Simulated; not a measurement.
# The energy per atom of LaB4 (P4/mbm)

Wanted: LaB4 (P4/mbm) at rest, in the settings of the defect cells.

Main program and level: unnamed code; plane-wave PAW DFT, r2SCAN; relaxation of a reference phase for chemical potentials; PAW set soft_1.

## (1) The starting structure

The structure is tetragonal, space group P4/mbm (No. 127). The conventional cell has a = 7.320 Å, b = 7.320 Å, c = 4.188 Å, α = 90.00°, β = 90.00°, γ = 90.00°. La has 18 B at 2.81 to 3.15 Å nearest. Nearest to B lie 6 B at 1.78 to 2.59 Å and 4 La at 2.85 to 2.92 Å. Nearest to B lie 6 B at 1.73 to 2.46 Å and 4 La at 2.81 Å. Nearest to B lie 5 B at 1.78 to 3.18 Å and 6 La at 2.97 to 3.15 Å. Farther neighbours are not listed.

## (2) Reference phase

Lattice and positions are set free, within the symmetry that the program keeps.

r2scan/input.yaml reads:

```yaml
crystal:
  lattice:
    - [7.3196562, 0.0, 0.0]
    - [0.0, 7.3196562, 0.0]
    - [0.0, 0.0, 4.1875779]
  atoms:
    - { symbol: La, position: [0.68377381, 0.18377381, 0.0] }
    - { symbol: La, position: [0.81622619, 0.68377381, 0.0] }
    - { symbol: La, position: [0.18377381, 0.31622619, 0.0] }
    - { symbol: La, position: [0.31622619, 0.81622619, 0.0] }
    - { symbol: B, position: [0.46121556, 0.32711622, 0.5] }
    - { symbol: B, position: [0.53878444, 0.67288378, 0.5] }
    - { symbol: B, position: [0.32711622, 0.53878444, 0.5] }
    - { symbol: B, position: [0.67288378, 0.46121556, 0.5] }
    - { symbol: B, position: [0.0, 0.0, 0.20639914] }
    - { symbol: B, position: [0.5, 0.5, 0.79360086] }
    - { symbol: B, position: [0.0, 0.0, 0.79360086] }
    - { symbol: B, position: [0.5, 0.5, 0.20639914] }
    - { symbol: B, position: [0.08881339, 0.58881339, 0.5] }
    - { symbol: B, position: [0.41118661, 0.08881339, 0.5] }
    - { symbol: B, position: [0.58881339, 0.91118661, 0.5] }
    - { symbol: B, position: [0.91118661, 0.41118661, 0.5] }
    - { symbol: B, position: [0.17288378, 0.03878444, 0.5] }
    - { symbol: B, position: [0.96121556, 0.17288378, 0.5] }
    - { symbol: B, position: [0.03878444, 0.82711622, 0.5] }
    - { symbol: B, position: [0.82711622, 0.96121556, 0.5] }
basis:
  ecutwfc: 500
  xc_grid: 2
hamiltonian:
  xc: r2scan
  pseudopotentials: { kind: paw, paw: { folder: soft_1 } }
kpoints:
  mp_grid: { grid: [6, 6, 9] }
scf:
  occupations: { method: fermi_dirac, width: 0.05 }
  max_iter: 150
output:
  forces: true
  stress: true
relax:
  f_tol: 0.01
  max_steps: 60
  cell: {}
checkpoint:
  write: "../r2scan.run"
  compress: false
  write_wavefunctions: false
  write_every: 100000
```

Launch:

```sh
$ dft run input.yaml --threads 4 --pin off --max-ram 6594MiB --backend cpu --events-out ev --progress --plain --runs-dir out
```

Numbers of over 12 decimals in the logs are rounded to 6 here.

Log:

```text
[... repeated set-up lines and file paths are left out, and long positions are rounded to six places ...]
Engine: dft, aarch64-unknown-linux-gnu
Pseudopotentials: kind: paw
Pseudopotential: La, paw, valence charge 11, recommended cutoff 500 eV (meta_gga), soft_1/La.paw
Pseudopotential: B, paw, valence charge 3, recommended cutoff 500 eV (meta_gga), soft_1/B.paw
Functional definition: r2SCAN
  parameter k0 = 0.174
  parameter k1 = 0.065
  parameter a1 = 4.9479
  exchange = r2scan_x(k0 = k0, k1 = k1, a1 = a1)
  correlation = r2scan_c
Crystal: 20 atoms, lattice volume = 224.359 Å³
Basis set: ecut = 500 eV, 5743 PW (Γ), exchange–correlation on 108×108×64 points (8 copies of the dense FFT grid, shifted against one another)
Bands: 66, of which v1, the nominal top of the filled ones, is band 46 counted from 1 (45 counted from 0)
Symmetry: 16 space group operations
Space group: P4/mbm (ITA 127), of the structure as read, at distance tolerance 6.1e-5 Å
k-points: 50 of 324
Non-local potential: La, projectors of the file, l = 0: 3, l = 1: 2, l = 2: 2, l = 3: 3
Non-local potential: B, projectors of the file, l = 0: 2, l = 1: 2, l = 2: 1
PAW form: soft (Blöchl's): semilocal exchange-correlation on the pseudo side does not see the compensation charge
PAW frozen core: La, regenerated for the run's functional (the file was generated under x = pbe(κ = 0.804, μ = 0.219515), c = pbe(β = 0.066725))
PAW frozen core: B, regenerated for the run's functional (the file was generated under x = pbe(κ = 0.804, μ = 0.219515), c = pbe(β = 0.066725))
PAW one-centre angular grid: La, 974 points (default); XC on 160 Gauss nodes
PAW one-centre angular grid: B, 302 points (default); XC on 223 of its mesh's 2233 points in the sphere
Initial density: superposition of atomic densities (chi_scale 0.1, normalization cell, long waves kept (reshape's long-wave potential 0.01 eV rms))
Initial wavefunctions: pseudopotential atomic-orbital guess
Functional: x = r2scan, c = r2scan; τ floored in thin density (d = 2e-4 eV/Å³)
SCF iter   1: F=—  HF=-27578.057523 eV  |F-HF|=—  |Δ(HF+E_count)|=         —  Δρ=5.24e-2  dr2=1.06e1  dr2_τ=2.50e0  ethr=3.10e-3  ⟨swp⟩=6.9  Hψ=16386  notcnv=0  defer=234
preconditioner: auto → Kerker (q_TF=auto, 2.352 Å⁻¹)  [metal: Δε(μ)=0.052 eV  Ē_g=12.386 eV  σ=0.050 eV  W_gap=0.24  n_scr=46 (ndim 8)  ℏωp=22.7 eV  f_vac=0.000  D(μ)=2.50/eV (n_scr^D=8)]
SCF iter   2: F=—  HF=-27577.542460 eV  |F-HF|=—  |Δ(HF+E_count)|=   5.15e-1  Δρ=3.17e-2  dr2=4.17e0  dr2_τ=2.52e-2  ethr=3.10e-3  ⟨swp⟩=3.2  Hψ=5981  notcnv=0  defer=601
SCF iter   3: F=—  HF=-27576.794507 eV  |F-HF|=—  |Δ(HF+E_count)|=   7.48e-1  Δρ=4.25e-3  dr2=3.80e-2  dr2_τ=2.44e-3  ethr=3.10e-3  ⟨swp⟩=5.0  Hψ=5547  notcnv=0  defer=601
SCF iter   4: F=—  HF=-27576.817192 eV  |F-HF|=—  |Δ(HF+E_count)|=   2.27e-2  Δρ=1.26e-3  dr2=5.10e-3  dr2_τ=2.05e-4  ethr=4.13e-5  ⟨swp⟩=4.1  Hψ=6869  notcnv=0  defer=603
SCF iter   5: F=—  HF=-27576.819040 eV  |F-HF|=—  |Δ(HF+E_count)|=   1.85e-3  Δρ=3.74e-4  dr2=3.55e-4  dr2_τ=9.58e-6  ethr=5.55e-6  ⟨swp⟩=2.0  Hψ=4415  notcnv=0  defer=603
SCF iter   6: F=—  HF=-27576.819293 eV  |F-HF|=—  |Δ(HF+E_count)|=   2.52e-4  Δρ=9.10e-5  dr2=1.84e-5  dr2_τ=4.60e-7  ethr=3.86e-7  ⟨swp⟩=2.0  Hψ=4834  notcnv=0  defer=603
SCF iter   7: F=—  HF=-27576.819482 eV  |F-HF|=—  |Δ(HF+E_count)|=   1.89e-4  Δρ=2.53e-5  dr2=2.33e-6  dr2_τ=7.33e-8  ethr=2.00e-8  ⟨swp⟩=2.0  Hψ=5459  notcnv=0  defer=603
SCF iter   8: F=—  HF=-27576.819484 eV  |F-HF|=—  |Δ(HF+E_count)|=   1.79e-6  Δρ=7.29e-6  dr2=2.68e-7  dr2_τ=5.13e-9  ethr=2.53e-9  ⟨swp⟩=2.0  Hψ=4911  notcnv=0  defer=603
SCF iter   9: F=-27576.819484 eV  HF=-27576.819484 eV  |F-HF|=5.42e-10  |Δ(HF+E_count)|=   6.05e-8  Δρ=1.83e-6  dr2=1.20e-8  dr2_τ=2.63e-10  ethr=1.09e-10  ⟨swp⟩=4.6  Hψ=10522  notcnv=0
SCF 1 converged in 9 iterations: F = -27576.819484 eV  dr2 = 1.20e-8
  greatest PAW one-centre occupation: 0.965 electrons in one spin orbital (limit 2), on the La atom at site 2 (counted from 0), in its partial waves of l = 0
relax step   1: F+E_penalty+E_count = -27576.81948387 eV  Δ(F+E_penalty+E_count) = +0.000e0 eV  max|allowed force component| = 3.465e-2 eV/Å  Δτ_max = 0.0000 Å  P = +0.109 GPa  Ω = 224.359 Å³  (9 SCF iters, dr2 threshold 1.00e-7 eV, accepted)
[... the SCF cycles and remarks between the steps are left out from here to the last step ...]
relax step   2: F+E_penalty+E_count = -27576.79835424 eV  Δ(F+E_penalty+E_count) = +2.113e-2 eV  max|allowed force component| = 2.085e-1 eV/Å  Δτ_max = 0.0441 Å  P = +0.002 GPa  Ω = 224.478 Å³  energy of the carried Pulay correction = -1.690e-5 eV  (7 SCF iters, dr2 threshold 7.51e-8 eV, rejected (line search))
relax step   3: F+E_penalty+E_count = -27576.82015919 eV  Δ(F+E_penalty+E_count) = -6.753e-4 eV  max|allowed force component| = 2.412e-3 eV/Å  Δτ_max = 0.0065 Å  P = +0.011 GPa  Ω = 224.480 Å³  energy of the carried Pulay correction = -1.722e-5 eV  (10 SCF iters, accepted)
Initial wavefunctions: pseudopotential atomic-orbital guess (no wavefunctions were taken with the density)
iter 1 solved again at ethr=7.65e-8 eV; its pass at ethr=3.10e-3 eV (dr2=7.04e-5 eV) is discarded
SCF iter   1: F=—  HF=-27576.820017 eV  |F-HF|=—  |Δ(HF+E_count)|=         —  Δρ=1.15e-6  dr2=6.23e-10  dr2_τ=4.35e-10  ethr=7.65e-8  ⟨swp⟩=4.1  Hψ=25805  notcnv=0
eigensolver tolerance schedule: the retry pair's looser diagonalisation over-reported the residual by 112930.66 of it (diagonalisation noise at an unbounded share of the residual, at the tolerance the schedule requests for it); [...]
SCF iter   2: F=—  HF=-27576.820179 eV  |F-HF|=—  |Δ(HF+E_count)|=   1.61e-4  Δρ=5.87e-7  dr2=1.32e-10  dr2_τ=1.86e-10  ethr=1.00e-12  ⟨swp⟩=3.2  Hψ=15217  notcnv=0
SCF iter   3: F=-27576.820179 eV  HF=-27576.820179 eV  |F-HF|=9.09e-10  |Δ(HF+E_count)|=   3.18e-9  Δρ=2.96e-7  dr2=4.00e-11  dr2_τ=3.55e-11  ethr=1.00e-12  ⟨swp⟩=3.0  Hψ=11344  notcnv=0
SCF 4 converged in 3 iterations: F = -27576.820179 eV  dr2 = 4.00e-11
relax step   4: F+E_penalty+E_count = -27576.82017894 eV  Δ(F+E_penalty+E_count) = -1.975e-5 eV  max|allowed force component| = 2.412e-3 eV/Å  Δτ_max = 0.0000 Å  P = +0.011 GPa  Ω = 224.480 Å³  stress off target by 2.18e-2 GPa  SCF on the basis re-selected at this cell (its energy is not comparable with the rows above)  (3 SCF iters)
basis re-selected at this cell: Δ(F+E_penalty+E_count) = -1.975e-5 eV, ΔP = -0.000 GPa vs the last step (what re-selecting the basis moved, of the pressure what is left beyond the Pulay correction that the steps carried, after the strain that the cell walked [...]
SCF converged after 3 iterations
Free energy (F): -27576.820179 eV
Harris-Foulkes:  -27576.820179 eV  (|F-HF|=9.09e-10)
Internal energy: -27576.801116 eV  (E = F + TS)
E sigma→0 (E₀):  -27576.810648 eV
Entropy (-TS):   -0.019063 eV (-0.953 meV/atom)
Fermi energy:    12.312125 eV
--- Per-component energies (eV) ---
  E_band       = 125.703645
  E_kinetic    = 1536.923366
  E_local      = -1117.082730  (includes V_loc(G=0)·N_el)
  E_nonlocal   = 467.592026
  E_hartree    = 406.004799
  E_xc         = -1057.017835
  E_vxc        = -1302.031321  (∫ρ·V_xc dr)
  E_paw        = -23029.065403  (= ΣΔE_a)
  E_vpaw       = -334.000244  (= ΣTr[D̂ρ^β])
  E_aug_tail   = 0.000005  (compensation charges beyond the density's cutoff)
  E_vtau       = 62.292951  (kinetic-family band-sum trace: ∫τ·v_τ [+ j·A + Jᵃ·Aᵃ] dr)
  E_ewald      = -4784.133160
  E_core_change = -0.022184  (= ΣΔE_core)
  E_smearing   = -0.019063  (= −TS)
  E_closure    = 0.000000  (closes the sum)
  Σ components = -27576.820179   (vs F -27576.820179, Δ=0.00e0)
--- Forces (eV/Å), atoms counted from 1 ---
  atom   1  La    -0.00083790    -0.00083790     0.00000000
  atom   2  La     0.00083790    -0.00083790    -0.00000000
  atom   3  La    -0.00083790     0.00083790     0.00000000
  atom   4  La     0.00083790     0.00083790    -0.00000000
  atom   5  B     -0.00144545    -0.00107444    -0.00000000
  atom   6  B      0.00144545     0.00107444     0.00000000
  atom   7  B     -0.00107444     0.00144545     0.00000000
  atom   8  B      0.00107444    -0.00144545    -0.00000000
  atom   9  B     -0.00000000     0.00000000    -0.00237970
  atom  10  B      0.00000000    -0.00000000     0.00237970
  atom  11  B      0.00000000    -0.00000000     0.00237970
  atom  12  B     -0.00000000     0.00000000    -0.00237970
  atom  13  B      0.00241240     0.00241240    -0.00000000
  atom  14  B     -0.00241240     0.00241240     0.00000000
  atom  15  B      0.00241240    -0.00241240    -0.00000000
  atom  16  B     -0.00241240    -0.00241240     0.00000000
  atom  17  B      0.00107444     0.00144545    -0.00000000
  atom  18  B     -0.00144545     0.00107444    -0.00000000
  atom  19  B      0.00144545    -0.00107444     0.00000000
  atom  20  B     -0.00107444    -0.00144545     0.00000000
  max |Σ_I F_I| component: 4.29e-17 eV/Å
--- Stress (GPa, compression-positive) ---
        0.021831      -0.000000      -0.000000
       -0.000000       0.021831       0.000000
       -0.000000       0.000000      -0.010109
  P = ⅓ Tr σ = 0.0112 GPa (0.112 kbar)
--- Relaxed structure (3 steps of the walk, 2 accepted, 1 SCFs on fresh bases) ---
  F+E_penalty+E_count = -27576.82017894 eV   max|allowed force component| = 2.412e-3 eV/Å   (the final SCF, on the basis selected at the relaxed cell)
  cell:  # Å, volume = 224.4798 Å³
    - [7.320284, 0, 0]
    - [0, 7.320284, 0]
    - [0, 0, 4.189106]
  atoms:
    - { symbol: La, position: [0.683146, 0.183146, 0] }
    - { symbol: La, position: [0.816854, 0.683146, 0] }
    - { symbol: La, position: [0.183146, 0.316854, 0] }
    - { symbol: La, position: [0.316854, 0.816854, 0] }
    - { symbol: B, position: [0.461195, 0.327148, 0.5] }
    - { symbol: B, position: [0.538805, 0.672852, 0.5] }
    - { symbol: B, position: [0.327148, 0.538805, 0.5] }
    - { symbol: B, position: [0.672852, 0.461195, 0.5] }
    - { symbol: B, position: [0, 0, 0.206375] }
    - { symbol: B, position: [0.5, 0.5, 0.793625] }
    - { symbol: B, position: [0, 0, 0.793625] }
    - { symbol: B, position: [0.5, 0.5, 0.206375] }
    - { symbol: B, position: [0.088847, 0.588847, 0.5] }
    - { symbol: B, position: [0.411153, 0.088847, 0.5] }
    - { symbol: B, position: [0.588847, 0.911153, 0.5] }
    - { symbol: B, position: [0.911153, 0.411153, 0.5] }
    - { symbol: B, position: [0.172852, 0.038805, 0.5] }
    - { symbol: B, position: [0.961195, 0.172852, 0.5] }
    - { symbol: B, position: [0.038805, 0.827148, 0.5] }
    - { symbol: B, position: [0.827148, 0.961195, 0.5] }
```

Elapsed: 2.1 min, on 4 threads of Arm Neoverse V1, shared host; peak memory 1.6 GiB; 8.1 min of CPU time.

Relaxation path:

```tsv
step	energy less that of the first step (eV)	largest force component (eV/Å)	pressure (GPa)	volume (Å³)
1	0.0000	0.0347	0.11	224.36
2	0.0211	0.2085	0.00	224.48
3	-0.0007	0.0024	0.01	224.48
4*	-0.0007	0.0024	0.01	224.48
```

Relaxation steps marked * repeat the geometry before them on a plane-wave basis chosen anew for their cell, so energy and pressure can jump there. Relaxation step 2 was tried and not accepted.

Forces are held to the 16 operations that the run works with; a distortion that breaks them can't arise in this run.

```tsv
conventional cell, symmetrised	before	after	change
a (Å)	7.320	7.320	+0.0 %
b (Å)	7.320	7.320	+0.0 %
c (Å)	4.188	4.189	+0.0 %
volume (Å³/atom)	11.22	11.22	+0.1 %
```

Final coordinates:

```
La B
1.0
     7.32028    0.00000    0.00000
     0.00000    7.32028    0.00000
     0.00000    0.00000    4.18911
La B
4 16
Direct
  0.68315 0.18315 0.00000
  0.81685 0.68315 0.00000
  0.18315 0.31685 0.00000
  0.31685 0.81685 0.00000
  0.46119 0.32715 0.50000
  0.53881 0.67285 0.50000
  0.32715 0.53881 0.50000
  0.67285 0.46119 0.50000
  0.00000 0.00000 0.20638
  0.50000 0.50000 0.79362
  0.00000 0.00000 0.79362
  0.50000 0.50000 0.20638
  0.08885 0.58885 0.50000
  0.41115 0.08885 0.50000
  0.58885 0.91115 0.50000
  0.91115 0.41115 0.50000
  0.17285 0.03881 0.50000
  0.96119 0.17285 0.50000
  0.03881 0.82715 0.50000
  0.82715 0.96119 0.50000
```

Numbers from this step:

```yaml
energy_per_atom_on_the_program_s_zero: -1378.8405 eV
```

## (3) Summary of results

```
formation energy from La (dhcp) and B (alpha-rhombohedral (B12)) : -0.623 eV/atom
volume per atom, start and end                                   : 11.22 and 11.22 Å³
cell vectors at the end, lengths                                 : 7.320, 7.320, 4.189 Å
```

What this shows: The cell grew by 0.1 % in volume. From the first step to the last the energy fell by 0.001 eV, across changes of basis, and the largest move was 0.006 Å (La4 and 3 other atoms alike). The energy per atom is on the program's own zero and has a meaning only in differences between runs alike.

[Logs are printed without paths, hosts, clocks, repeated set-up lines and the standing remarks that a program may print on its own settings, such as how far it seeks lower states.]

[Elemental Th, Pa, Ac and Ra were run at their measured lattice, without relaxation.]

[Hosts, paths, dates, database ids (printed as entryN), source tags and the programs' standing remarks are cut or masked in the printed files.]
